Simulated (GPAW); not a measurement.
# Calculated records

## Near-edge structure at the Co L₃ edge of Co3Sn2S2 (R-3m)

The structure is trigonal, space group R-3m (No. 166). Conventional cell: a = 5.357 Å, b = 5.357 Å, c = 13.127 Å, α = 90.00°, β = 90.00°, γ = 120.00°. Nearest to Sn lie 6 Co at 2.68 Å and 6 S at 3.16 Å. Nearest to Sn lie 6 Co at 2.68 Å and 2 S at 2.85 Å. Nearest to Co lie 2 S at 2.17 Å. Nearest to S lie 3 Co at 2.17 Å and 4 Sn at 2.85 to 3.16 Å. Farther neighbours and most contacts between anions are not listed.

```
method                                          : X-ray absorption from dipole matrix elements to empty bands, plane-wave PAW LDA (and 1 further level or step)
program                                         : GPAW 26.7.0
settings of one run                             : absorber element Co, edge L3, core hole XCH, cutoff 430 eV, 4×4×4 k-mesh, smearing width 0.1 eV, collinear spin, charge keyword -1 e, hole distance 5.357 Å, k mesh spectrum 5×5×5, empty bands 83, core width tabulated 0.43 eV, starting moments 0 0 3 3 3 0 0 μB
cost                                            : 4 runs, 13 min in all on 4 MPI ranks of Intel Xeon Platinum 8375C at 2.90GHz (Ice Lake), shared host (the runs of this entry)
notes                                           : The unit cell’s mesh shows no gap over 0.35 eV. That is right for a metallic compound; for a small-gap or correlated insulator it would be the fault of the functional or of the assumed magnetic order, and the hole would be screened too well. The holes are only 5.4 Å apart, so the shape is probably not converged with cell size; no larger cell was run here. The mesh is coarse (0.33 Å⁻¹ between points), so small maxima may be mesh ripples. The structure is a published determination, not relaxed.
absorber and edge                               : Co L₃, atom 3 of the ground-state input (counted from 1)
surroundings                                    : 2 S at 2.17 Å (linear, site symmetry 2/m)
highest intensity below 24 eV                   : 0.4 eV above the zero, height 3.36
photon energy of the zero, with the added terms : 774.8 eV (raw 779.8 eV; uncertain by a few eV)
```

The Co L₃ edge of atom 3, with 2 S at 2.17 Å (linear, site symmetry 2/m), has its highest intensity of the first 24 eV at 0.4 eV above the zero, near 775 eV in photon energy (uncertain by a few eV), 3.4 times the mean level of the first 20 eV (Gaussian full width 0.9 eV up to 4 eV, rising linearly to 3.5 eV at 25 eV). Changing the core hole from full to half alters the shape by 21 % r.m.s., a modest effect on the whole.

[Logs are printed without paths, hosts, clocks, repeated set-up lines and the standing remarks that a program may print on its own settings, such as how far it seeks lower states.]

[Hosts, paths, dates, database ids (printed as entryN), source tags and the programs' standing remarks are cut or masked in the printed files.]

[Lists of maxima count a maximum above −3 eV only where it reaches 4 % of the highest in the window and stands out from its surroundings by 2 % of it (1.5 % where it reaches 55 %); shoulders and weaker maxima are passed over, and of the rest the first, up to two pre-edge ones and the few strongest are named.]
